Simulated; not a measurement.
**Magnetic state of Ti2CrSe4 from several starts**

Does Ti2CrSe4 prefer parallel or opposed moments?

Main program and level: unnamed code; PBEsol with U = 3.5 eV on Cr d and U = 3 eV on Ti d; plane-wave spin-polarised DFT, collinear, default PAW files, self-consistent single point.

**1. Set-up**

Symmetry: C2/m, No. 12, monoclinic system. The conventional cell has a = 13.515 Å, b = 3.582 Å, c = 6.395 Å, α = 90.00°, β = 116.02°, γ = 90.00°. Ti has 6 Se at 2.53 to 2.71 Å nearest. Nearest to Cr lie 6 Se at 2.60 to 2.61 Å. Nearest to Se lie 3 Ti at 2.53 to 2.54 Å and 1 Cr at 2.61 Å. Se has 2 Cr at 2.60 Å and 3 Ti at 2.67 to 2.71 Å nearest. Farther neighbours and most contacts between anions are not listed.

**2. Start 1: ferro +++**

The first start has every moment pointing the same way.

Input file input.yaml:

```yaml
crystal:
  lattice:
    - [6.7574599733, -1.79102229, 0.0]
    - [6.7574599733, 1.79102229, 0.0]
    - [-2.8058997101, 0.0, 5.7469103248]
  atoms:
    - { symbol: Ti, position: [0.2557, 0.2557, 0.29197333], spin: 1.0 }
    - { symbol: Ti, position: [0.7443, 0.7443, 0.70802667], spin: 1.0 }
    - { symbol: Cr, position: [0.0, 0.0, 0.0], spin: 3.0 }
    - { symbol: Se, position: [0.11486343, 0.11486343, 0.45194479] }
    - { symbol: Se, position: [0.88513657, 0.88513657, 0.54805521] }
    - { symbol: Se, position: [0.36603899, 0.36603899, 0.025959] }
    - { symbol: Se, position: [0.63396101, 0.63396101, 0.974041] }
magnetization:
  spin_polarized: true
kpoints:
  mp_grid: { grid: [8, 8, 6] }
hamiltonian:
  xc: pbesol
  hubbard:
    sites:
      - { species: Cr, l: d, u_eff: 3.5 }
      - { species: Ti, l: d, u_eff: 3.0 }
    projectors: ortho-atomic
scf:
  occupations: { method: fermi_dirac, width: 0.02 }
checkpoint:
  write: ground.run
  compress: false
  write_wavefunctions: false
  write_every: 100000
```

On the command line:

```bash
dft run input.yaml --threads 4 --pin off --max-ram 8192MiB --backend cpu --events-out ev --progress --plain --runs-dir out
```

Numbers of over 12 decimals in the logs are rounded to 6 here.

Output:

```text
Engine: dft, x86_64-unknown-linux-gnu
Pseudopotentials: kind: paw
Pseudopotential: Ti, paw, valence charge 12, recommended cutoff 420 eV (normal), Ti.paw
Pseudopotential: Cr, paw, valence charge 14, recommended cutoff 420 eV (normal), Cr.paw
Pseudopotential: Se, paw, valence charge 16, recommended cutoff 420 eV (normal), Se.paw
Functional definition: PBEsol
  exchange = pbesol_x
  correlation = pbesol_c
Crystal: 7 atoms, lattice volume = 139.107 Å³
Basis set: ecut = 420 eV, 2687 PW (Γ)
Bands: 65, of which v1, the nominal top of the filled ones, is band 51 counted from 1 (50 counted from 0)
Symmetry: 4 space group operations
Space group: C2/m (ITA 12), of the structure as read, at distance tolerance 5.2e-5 Å
Magnetic group: BNS 12.58 (UNI 65), of the structure as read, at distance tolerance 5.2e-5 Å
k-points: 114 of 384
Non-local potential: Ti, projectors of the file, l = 0: 3, l = 1: 2, l = 2: 3, l = 3: 1
Non-local potential: Cr, projectors of the file, l = 0: 3, l = 1: 2, l = 2: 3, l = 3: 1
Non-local potential: Se, projectors of the file, l = 0: 2, l = 1: 2, l = 2: 3, l = 3: 1
PAW form: soft (Blöchl's): semilocal exchange-correlation on the pseudo side does not see the compensation charge
PAW frozen core: Ti, regenerated for the run's functional, and the local potential with it (the file was generated under x = pbe(κ = 0.804, μ = 0.219515), c = pbe(β = 0.066725))
PAW frozen core: Cr, regenerated for the run's functional, and the local potential with it (the file was generated under x = pbe(κ = 0.804, μ = 0.219515), c = pbe(β = 0.066725))
PAW frozen core: Se, regenerated for the run's functional, and the local potential with it (the file was generated under x = pbe(κ = 0.804, μ = 0.219515), c = pbe(β = 0.066725))
PAW one-centre angular grid: Ti, 590 points (default); XC on 64 Gauss nodes
PAW one-centre angular grid: Cr, 590 points (default); XC on 64 Gauss nodes
PAW one-centre angular grid: Se, 590 points (default); XC on 64 Gauss nodes
Initial density: superposition of atomic densities (chi_scale 0.1, normalization cell, long waves kept (reshape's long-wave potential 0.04 eV rms))
Starting moments: Σ|m| = 5 μB on 3 of 7 sites
Initial wavefunctions: pseudopotential atomic-orbital guess
Functional: x = pbesol(κ = 0.804, μ = 0.123457), c = pbesol(β = 0.046)
SCF iter   1: F=—  HF=-29996.267860 eV  |F-HF|=—  |Δ(HF+E_count)|=         —  Δρ=6.70e-2 (↑6.70e-2 ↓4.17e-2)  dr2=3.81e1  dr2_m=6.12e-1  M=6.042 μB ∫|m|=7.417 μB  β_m=1.00  ethr=3.10e-3  ⟨swp⟩=6.2  Hψ=48077  notcnv=0  defer=3
preconditioner: auto → Kerker (q_TF=auto, 2.591 Å⁻¹)  [metal: Δε(μ)=0.002 eV  Ē_g=7.143 eV  σ=0.020 eV  W_gap=0.03  n_scr=38 (ndim 8)  ℏωp=19.4 eV  f_vac=0.010  D(μ)=4.62/eV (n_scr^D=38)]
spin=Collinear: Kerker preconditioning applied to the charge; magnetization (m = ρ↑ − ρ↓) channel mixes plain (no charge-response kernel on spin).
SCF iter   2: F=—  HF=-29994.021698 eV  |F-HF|=—  |Δ(HF+E_count)|=    2.25e0  Δρ=2.58e-2 (↑2.58e-2 ↓1.87e-2)  dr2=5.55e0  dr2_m=1.89e-1  M=6.000 μB ∫|m|=7.411 μB  β_m=0.30  ethr=3.10e-3  ⟨swp⟩=3.0  Hψ=29648  notcnv=0  defer=1177
SCF iter   3: F=—  HF=-29993.700310 eV  |F-HF|=—  |Δ(HF+E_count)|=   3.21e-1  Δρ=1.53e-2 (↑1.53e-2 ↓1.33e-2)  dr2=2.94e0  dr2_m=5.78e-2  M=6.000 μB ∫|m|=7.349 μB  β_m=0.30  ethr=3.10e-3  ⟨swp⟩=2.5  Hψ=19328  notcnv=0  defer=1194
SCF iter   4: F=—  HF=-29993.388563 eV  |F-HF|=—  |Δ(HF+E_count)|=   3.12e-1  Δρ=1.20e-2 (↑1.20e-2 ↓7.24e-3)  dr2=7.15e-1  dr2_m=5.84e-2  M=6.000 μB ∫|m|=7.244 μB  β_m=0.30  ethr=2.88e-3  ⟨swp⟩=2.4  Hψ=18344  notcnv=0  defer=1189
SCF iter   5: F=—  HF=-29993.333763 eV  |F-HF|=—  |Δ(HF+E_count)|=   5.48e-2  Δρ=7.52e-3 (↑7.52e-3 ↓5.49e-3)  dr2=1.35e-1  dr2_m=3.72e-2  M=6.000 μB ∫|m|=7.236 μB  β_m=0.30  ethr=7.01e-4  ⟨swp⟩=2.6  Hψ=21613  notcnv=0  defer=1133
SCF iter   6: F=—  HF=-29993.380181 eV  |F-HF|=—  |Δ(HF+E_count)|=   4.64e-2  Δρ=5.10e-3 (↑4.03e-3 ↓5.10e-3)  dr2=1.33e-1  dr2_m=9.36e-3  M=6.000 μB ∫|m|=7.344 μB  β_m=0.30  ethr=1.32e-4  ⟨swp⟩=2.6  Hψ=20910  notcnv=0  defer=1129
SCF iter   7: F=—  HF=-29993.419635 eV  |F-HF|=—  |Δ(HF+E_count)|=   3.95e-2  Δρ=3.56e-3 (↑3.37e-3 ↓3.56e-3)  dr2=4.05e-2  dr2_m=8.77e-3  M=6.000 μB ∫|m|=7.334 μB  β_m=0.30  ethr=1.31e-4  ⟨swp⟩=2.6  Hψ=17387  notcnv=0  defer=1125
Mixer restart at iter 7: flushing history
spin-set hold released at iteration 7 (site moments contracting): the magnetisation degrees of freedom join the quasi-Newton model from the next iteration; the mixer history was flushed
SCF iter   8: F=—  HF=-29993.448285 eV  |F-HF|=—  |Δ(HF+E_count)|=   2.87e-2  Δρ=3.25e-3 (↑3.25e-3 ↓2.48e-3)  dr2=1.77e-2  dr2_m=6.94e-3  M=6.000 μB ∫|m|=7.328 μB  β_m=0.56  ethr=3.97e-5  ⟨swp⟩=2.4  Hψ=16129  notcnv=0  defer=1125
SCF iter   9: F=—  HF=-29993.531506 eV  |F-HF|=—  |Δ(HF+E_count)|=   8.32e-2  Δρ=4.40e-3 (↑4.40e-3 ↓5.28e-4)  dr2=2.70e-2  dr2_m=5.89e-3  M=6.000 μB ∫|m|=7.316 μB  β_m=0.82  ethr=1.74e-5  ⟨swp⟩=3.0  Hψ=25454  notcnv=0  defer=1126
[...]
SCF iter  17: F=—  HF=-29993.604712 eV  |F-HF|=—  |Δ(HF+E_count)|=   2.85e-6  Δρ=2.27e-5 (↑2.27e-5 ↓1.90e-5)  dr2=8.46e-6  dr2_m=5.09e-8  M=6.000 μB ∫|m|=7.127 μB  β_m=0.95  ethr=9.43e-8  ⟨swp⟩=2.0  Hψ=15272  notcnv=0  defer=1076
SCF iter  18: F=—  HF=-29993.604711 eV  |F-HF|=—  |Δ(HF+E_count)|=   5.96e-7  Δρ=3.93e-5 (↑3.93e-5 ↓8.75e-6)  dr2=5.00e-6  dr2_m=4.02e-7  M=6.000 μB ∫|m|=7.127 μB  β_m=0.85  ethr=8.30e-9  ⟨swp⟩=2.0  Hψ=24727  notcnv=0  defer=1076
SCF iter  19: F=—  HF=-29993.604711 eV  |F-HF|=—  |Δ(HF+E_count)|=   1.26e-7  Δρ=3.11e-5 (↑3.11e-5 ↓5.24e-6)  dr2=2.69e-6  dr2_m=2.49e-7  M=6.000 μB ∫|m|=7.128 μB  β_m=0.93  ethr=4.90e-9  ⟨swp⟩=2.0  Hψ=24655  notcnv=0  defer=1076
SCF iter  20: F=—  HF=-29993.604711 eV  |F-HF|=—  |Δ(HF+E_count)|=   1.18e-7  Δρ=6.36e-6 (↑6.36e-6 ↓2.08e-6)  dr2=1.12e-7  dr2_m=1.14e-8  M=6.000 μB ∫|m|=7.128 μB  β_m=0.96  ethr=2.64e-9  ⟨swp⟩=2.0  Hψ=22749  notcnv=0  defer=1076
SCF iter  21: F=-29993.604711 eV  HF=-29993.604711 eV  |F-HF|=3.54e-9  |Δ(HF+E_count)|=   3.35e-8  Δρ=2.30e-6 (↑2.30e-6 ↓1.26e-6)  dr2=3.19e-8  dr2_m=1.35e-9  M=6.000 μB ∫|m|=7.128 μB  ethr=9.80e-11  ⟨swp⟩=2.9  Hψ=28845  notcnv=0
SCF 1 converged in 21 iterations: F = -29993.604711 eV  dr2 = 3.19e-8
  greatest PAW one-centre occupation: 1.000 electrons in one spin orbital (limit 2), on the Cr atom at site 2 (counted from 0), in its partial waves of l = 0
Symmetry: 2 space group operations
k-points: 114 of 384 (time reversal used)
Initial density: read from a saved state, or passed on in memory by an earlier SCF of this step, an earlier step, the calling program or the single point that the run made first
Starting moments: Σ|m| = 5 μB on 3 of 7 sites; this step starts from the density that it was given
Initial wavefunctions: those read from a saved state, or passed on in memory by an earlier step or the calling program
iter 1 solved again at ethr=3.10e-11 eV; its pass at ethr=9.80e-7 eV (dr2=3.16e-8 eV) is discarded
SCF iter   1: F=—  HF=-29993.604711 eV  |F-HF|=—  |Δ(HF+E_count)|=         —  Δρ=2.31e-6 (↑2.31e-6 ↓1.25e-6)  dr2=3.16e-8  dr2_m=1.36e-9  M=6.000 μB ∫|m|=7.128 μB  ethr=3.10e-11  ⟨swp⟩=1.0  Hψ=64871  notcnv=0
preconditioner: auto → Kerker (q_TF=auto, 2.591 Å⁻¹)  [metal: Δε(μ)=0.016 eV  Ē_g=8.299 eV  σ=0.020 eV  W_gap=0.20  n_scr=38 (ndim 8)  ℏωp=19.4 eV  f_vac=0.023  D(μ)=1.28/eV (n_scr^D=6)]
spin=Collinear: Kerker preconditioning applied to the charge; magnetization (m = ρ↑ − ρ↓) channel mixes plain (no charge-response kernel on spin).
SCF iter   2: F=—  HF=-29993.604711 eV  |F-HF|=—  |Δ(HF+E_count)|=   2.00e-7  Δρ=5.94e-5 (↑5.94e-5 ↓2.41e-5)  dr2=1.89e-5  dr2_m=6.55e-7  M=6.000 μB ∫|m|=7.128 μB  ethr=9.80e-7  ⟨swp⟩=1.0  Hψ=40104  notcnv=0
SCF iter   3: F=—  HF=-29993.604711 eV  |F-HF|=—  |Δ(HF+E_count)|=   4.93e-7  Δρ=9.47e-6 (↑9.47e-6 ↓4.88e-6)  dr2=7.30e-7  dr2_m=1.86e-8  M=6.000 μB ∫|m|=7.128 μB  ethr=2.22e-8  ⟨swp⟩=1.0  Hψ=30552  notcnv=0
SCF iter   4: F=-29993.604711 eV  HF=-29993.604711 eV  |F-HF|=1.14e-8  |Δ(HF+E_count)|=   3.19e-7  Δρ=2.05e-6 (↑2.05e-6 ↓6.47e-7)  dr2=1.36e-8  dr2_m=1.08e-9  M=6.000 μB ∫|m|=7.128 μB  ethr=9.80e-11  ⟨swp⟩=1.0  Hψ=30552  notcnv=0
an SCF along what the orbitals of the run's state read of its open shells (or to have them read: on a GPU, or by another smearing), with 2 of the crystal's symmetry operations given up, reached no lower state that the run goes on to. This is no proof of a minimum
SCF converged after 21 iterations
Magnetization: 6.0000 μB (54.0000 up, 48.0000 down)
Absolute magnetization: 7.0906 μB (∫|ρ↑−ρ↓|, with the PAW one-centre terms)
Spin contamination: 0.2655 ħ² per cell (⟨S²⟩ above its minimum at these occupations)
Per-site moments (μB) at R_I (Å): [(0.951998, 1.041782), (0.951998, 1.041782), (3.607981, 1.073838), (-0.100673, 1.041782), (-0.100673, 1.041782), (-0.132498, 1.073838), (-0.132498, 1.073838)]
Free energy (F): -29993.604711 eV
Harris-Foulkes:  -29993.604711 eV  (|F-HF|=3.54e-9)
Internal energy: -29993.603033 eV  (E = F + TS)
E sigma→0 (E₀):  -29993.603872 eV
Entropy (-TS):   -0.001678 eV (-0.240 meV/atom)
Fermi energy:    11.269962 eV
--- Per-component energies (eV) ---
  E_band       = -1991.879999
  E_kinetic    = 1366.972926
  E_local      = -12725.596051  (includes V_loc(G=0)·N_el)
  E_nonlocal   = -2265.204367
  E_hartree    = 6082.818007
  E_xc         = -747.601409
  E_vxc        = -815.892716  (∫ρ·V_xc dr)
  E_hubbard    = 5.820361  (on-site DFT+U / exact-exchange correction)
  E_vhub       = -4.977242  (the Hubbard potential's part of the band-sum identity)
  E_paw        = -10687.680562  (= ΣΔE_a)
  E_vpaw       = 287.190382  (= ΣTr[D̂ρ^β])
  E_aug_tail   = -0.001775  (compensation charges beyond the density's cutoff)
  E_ewald      = -11027.602732
  E_core_change = 4.472570  (= ΣΔE_core)
  E_smearing   = -0.001678  (= −TS)
  E_closure    = -0.000000  (closes the sum)
  Σ components = -29993.604711   (vs F -29993.604711, Δ=0.00e0)
Occupation matrices written to <dir>
```

The job ended after 2.3 min (4 threads of Intel Xeon 6975P-C (Granite Rapids), shared host; peak memory 5.9 GiB; 8.7 min of CPU time).

In the SCF lines HF is the Harris–Foulkes energy and dr2 the Hartree energy of the density residual, in eV; the loop may stop once dr2 is under the threshold and the program's other checks hold. Hψ counts applications of the Hamiltonian.

Site moment by atom:

| atom | site moment (μB) |
| --- | --- |
| Ti1 | 0.95 |
| Ti2 | 0.95 |
| Cr3 | 3.61 |
| Se4 | -0.10 |
| Se5 | -0.10 |
| Se6 | -0.13 |
| Se7 | -0.13 |

The run ends ferromagnetic, with moments up to 3.61 μB.

**3. Start 2: ferri ++−**

Now an order with opposed moments, at the same cutoff and smearing.

To compare like with like, the orbital state of the lowest run so far is carried over.

Input file input.yaml:

```yaml
crystal:
  lattice:
    - [6.7574599733, -1.79102229, 0.0]
    - [6.7574599733, 1.79102229, 0.0]
    - [-2.8058997101, 0.0, 5.7469103248]
  atoms:
    - { symbol: Ti, position: [0.2557, 0.2557, 0.29197333], spin: 1.0 }
    - { symbol: Ti, position: [0.7443, 0.7443, 0.70802667], spin: 1.0 }
    - { symbol: Cr, position: [0.0, 0.0, 0.0], spin: -3.0 }
    - { symbol: Se, position: [0.11486343, 0.11486343, 0.45194479] }
    - { symbol: Se, position: [0.88513657, 0.88513657, 0.54805521] }
    - { symbol: Se, position: [0.36603899, 0.36603899, 0.025959] }
    - { symbol: Se, position: [0.63396101, 0.63396101, 0.974041] }
magnetization:
  spin_polarized: true
kpoints:
  mp_grid: { grid: [8, 8, 6] }
hamiltonian:
  xc: pbesol
  hubbard:
    occupation_matrices:
      a0_more:
        matrix:
          - [0.8073, 0.1609, 0.0, -0.082, 0.0]
          - [0.1609, 0.2828, 0.0, 0.0543, 0.0]
          - [0.0, 0.0, 0.2821, 0.0, -0.0662]
          - [-0.082, 0.0543, 0.0, 0.2469, 0.0]
          - [0.0, 0.0, -0.0662, 0.0, 0.3717]
      a0_less:
        matrix:
          - [0.0686, -0.023, 0.0, -0.0195, 0.0]
          - [-0.023, 0.1623, 0.0, 0.0743, 0.0]
          - [0.0, 0.0, 0.2138, 0.0, -0.0727]
          - [-0.0195, 0.0743, 0.0, 0.1601, 0.0]
          - [0.0, 0.0, -0.0727, 0.0, 0.1212]
      a1_more:
        matrix:
          - [0.8073, 0.1609, 0.0, -0.082, 0.0]
          - [0.1609, 0.2828, 0.0, 0.0543, 0.0]
          - [0.0, 0.0, 0.2821, 0.0, -0.0662]
          - [-0.082, 0.0543, 0.0, 0.2469, 0.0]
          - [0.0, 0.0, -0.0662, 0.0, 0.3717]
      a1_less:
        matrix:
          - [0.0686, -0.023, 0.0, -0.0195, 0.0]
          - [-0.023, 0.1623, 0.0, 0.0743, 0.0]
          - [0.0, 0.0, 0.2138, 0.0, -0.0727]
          - [-0.0195, 0.0743, 0.0, 0.1601, 0.0]
          - [0.0, 0.0, -0.0727, 0.0, 0.1212]
      a2_more:
        matrix:
          - [0.8535, 0.0312, 0.0, -0.0019, 0.0]
          - [0.0312, 0.9634, 0.0, 0.0102, 0.0]
          - [0.0, 0.0, 0.9815, 0.0, -0.038]
          - [-0.0019, 0.0102, 0.0, 0.9816, 0.0]
          - [0.0, 0.0, -0.038, 0.0, 0.6526]
      a2_less:
        matrix:
          - [0.1281, -0.0171, 0.0, -0.0023, 0.0]
          - [-0.0171, 0.0459, 0.0, -0.0091, 0.0]
          - [0.0, 0.0, 0.0344, 0.0, 0.0089]
          - [-0.0023, -0.0091, 0.0, 0.046, 0.0]
          - [0.0, 0.0, 0.0089, 0.0, 0.1515]
    sites:
      - { site: 0, l: d, u_eff: 3.0, starting_ns: [{ spin: up, occupation_matrix: a0_more }, { spin: down, occupation_matrix: a0_less }] }
      - { site: 1, l: d, u_eff: 3.0, starting_ns: [{ spin: up, occupation_matrix: a1_more }, { spin: down, occupation_matrix: a1_less }] }
      - { site: 2, l: d, u_eff: 3.5, starting_ns: [{ spin: up, occupation_matrix: a2_less }, { spin: down, occupation_matrix: a2_more }] }
    projectors: ortho-atomic
scf:
  occupations: { method: fermi_dirac, width: 0.02 }
  lower_state_search: "off"
checkpoint:
  write: ground.run
  compress: false
  write_wavefunctions: false
  write_every: 100000
```

Output:

```text
[...]
Crystal: 7 atoms, lattice volume = 139.107 Å³
Basis set: ecut = 420 eV, 2687 PW (Γ)
Bands: 65, of which v1, the nominal top of the filled ones, is band 51 counted from 1 (50 counted from 0)
Symmetry: 4 space group operations
[...]
k-points: 114 of 384
[...]
Starting moments: Σ|m| = 5 μB on 3 of 7 sites
[...]
SCF iter   1: F=—  HF=-29997.452899 eV  |F-HF|=—  |Δ(HF+E_count)|=         —  Δρ=7.01e-2 (↑7.01e-2 ↓4.99e-2)  dr2=4.47e1  dr2_m=6.58e-1  M=-0.882 μB ∫|m|=6.939 μB  β_m=1.00  ethr=3.10e-3  ⟨swp⟩=5.3  Hψ=47010  notcnv=0  defer=265
[...]
SCF iter  20: F=-29993.366462 eV  HF=-29993.366462 eV  |F-HF|=1.23e-8  |Δ(HF+E_count)|=   3.25e-9  Δρ=1.54e-6 (↑1.30e-6 ↓1.54e-6)  dr2=1.63e-8  dr2_m=3.91e-10  M=-2.000 μB ∫|m|=6.144 μB  ethr=9.80e-11  ⟨swp⟩=3.0  Hψ=31399  notcnv=0
SCF 1 converged in 20 iterations: F = -29993.366462 eV  dr2 = 1.63e-8
[...]
SCF converged after 20 iterations
Magnetization: -2.0000 μB (50.0000 up, 52.0000 down)
Absolute magnetization: 6.1361 μB (∫|ρ↑−ρ↓|, with the PAW one-centre terms)
[...]
Per-site moments (μB) at R_I (Å): [(0.736919, 1.041782), (0.736919, 1.041782), (-3.550698, 1.073838), (-0.012122, 1.041782), (-0.012122, 1.041782), (0.061831, 1.073838), (0.061831, 1.073838)]
Free energy (F): -29993.366462 eV
[...]
Internal energy: -29993.365293 eV  (E = F + TS)
E sigma→0 (E₀):  -29993.365877 eV
Entropy (-TS):   -0.001169 eV (-0.167 meV/atom)
Fermi energy:    11.225592 eV
[...]
--- Specified on-site occupations, and those of the state reported ---
  electrons in the specified blocks: 10.2721 specified, 10.2106 found
  site 1 (l=d) ↑: largest change of an orbital's occupation 0.1447; electrons 1.9908 specified, 1.8196 found; spectral distance 0.1275
[...]
site 2 (l=d) ↓: largest change of an orbital's occupation 0.1211; electrons 4.4326 specified, 4.3832 found; spectral distance 0.1385
[...]
Occupation matrices written to <dir>
```

Elapsed: 34 s, on 4 threads; peak memory 2 GiB.

Site moment by atom:

| atom | site moment (μB) |
| --- | --- |
| Ti1 | 0.74 |
| Ti2 | 0.74 |
| Cr3 | -3.55 |
| Se4 | -0.01 |
| Se5 | -0.01 |
| Se6 | 0.06 |
| Se7 | 0.06 |

The run ends ferrimagnetic, with moments up to 3.55 μB, 34.0 meV an atom above the first run in free energy.

(Continued in part 2 of 2.)

[Logs and program files are shortened in this print: banners, set-up blocks, solver, clock and traceback lines can be left out without a mark of their own.]

[Logs are printed without paths, hosts, clocks, repeated set-up lines and the standing remarks that a program may print on its own settings, such as how far it seeks lower states.]

[Hosts, paths, dates, database ids (printed as entryN), source tags and the programs' standing remarks are cut or masked in the printed files.]

[Where a cell is said to come from a database of computed structures, the database is the Materials Project.]
